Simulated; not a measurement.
**What do other settings change for glassy CaAl2SiO6 (160 atoms)?**

Density of this cell: 2.90 g/cm³. The cell holds 160 atoms: 32 Al, 16 Ca, 96 O and 16 Si. Cell: a = 12.599 Å, b = 12.599 Å, c = 12.599 Å, α = 90.0°, β = 90.0°, γ = 90.0°. 160 atoms (32 Al, 16 Ca, 96 O, 16 Si) placed at random at 2.9 g/cm³, melted at 4500 K for 20 ps at fixed volume with the Morse and Coulomb pair potential with partial charges (Pedone, Malavasi, Menziani, Cormack and Segre, J. Phys. Chem. B 110, 11780 (2006)). Quenched from 4500 K to 300 K at 20 K/ps and fixed volume, held 5 ps.

Geometry: as built.

Reference run: Kohn-Sham DFT, PBE, PAW (set soft_2), plane waves, cutoff 420 eV, Γ point, fermi-dirac smearing of 0.05 eV.

* r.m.s. force component: 1.234 eV/Å
* pressure: 5.523 GPa
* gap (highest filled to lowest empty level): 3.131 eV
* SCF cycles: 10
* time: 18 s on 16 threads of Arm Neoverse V2, shared host

Q: Estimate how much each variant changes the results, and its time and memory.
- support functions high
- spin polarised
- cutoff 350 eV
- support functions low
- norm-conserving potentials (1240 eV)
- cutoff 250 eV
- magnetization.spin_polarized = true and starting moments = "other"

Each row is set against the plane-wave reference (Kohn-Sham DFT, PBE, PAW (set soft_2), plane waves; r.m.s. force component 1.23 eV/Å). Energies are set beside the reference only for runs with its functional, potentials and electron count. The program adds a Pulay correction for the finite basis to its stress, so pressure follows the cutoff otherwise than in a code without one. Times are for 16 threads of Arm Neoverse V2, shared host. The reference's time includes grids, which some other runs skip.

| run | Δ force, r.m.s. (meV/Å) | share of r.m.s. force (%) | Δ energy (meV/atom) | Δ pressure (GPa) | Δ gap (eV) | cycles | time | host memory (GiB) |
| --- | --- | --- | --- | --- | --- | --- | --- | --- |
| reference | - | - | - | - | - | 10 | 18 s | 3.4 |
| support functions high | 0.651 | 0.0528 | -4.55 | -0.0012 | 4.0e-4 | 20 | 6.4 min | 18 |
| spin polarised § | 0.017 | 0.0014 | 0 | 0 | 0 | 17 | 26 s | 5.3 |
| cutoff 350 eV | 7.97 | 0.646 | 53.3 | -0.0932 | -0.008 | 10 | 13 s | 2.8 |
| support functions low | 0.877 | 0.071 | -4.42 | 0.0059 | 0 | 13 | 57 s | 4.8 |
| norm-conserving potentials (1240 eV) | 14.0 | 1.13 | - | -0.0726 | -0.0032 | 14 | 81 s | 13 |
| cutoff 250 eV | 138 | 11.2 | 1178 | 2.74 | -0.0889 | 11 | 10 s | 1.9 |
| magnetization.spin_polarized = true and starting moments = "other" | 0.019 | 0.0015 | 0 | 0 | 0 | 15 | 40 s | 5.9 |

§ No starting moments were typed, so this run doesn't test for magnetism.

The change to norm-conserving potentials (1240 eV) moves the forces by 14 meV/Å r.m.s. (1.1 %). Left aside, for changing more than the model or being in doubt: spin polarised (0.017 meV/Å) and magnetization.spin_polarized = true and starting moments = "other" (0.019 meV/Å). Among numerical settings the force difference runs from 0.65 meV/Å (support functions high) to 138 meV/Å (cutoff 250 eV). At 160 atoms the fastest of the runs at a preset level, support functions low, takes roughly 3.2 times the time of plane waves (whose run also made extra analyses, so the like-for-like ratio is larger), in 13 SCF cycles against 10. Differences between support functions and plane waves include what basis error the plane-wave run still has. 

[Hosts, paths, dates, database ids (printed as entryN), source tags and the programs' standing remarks are cut or masked in the printed files.]
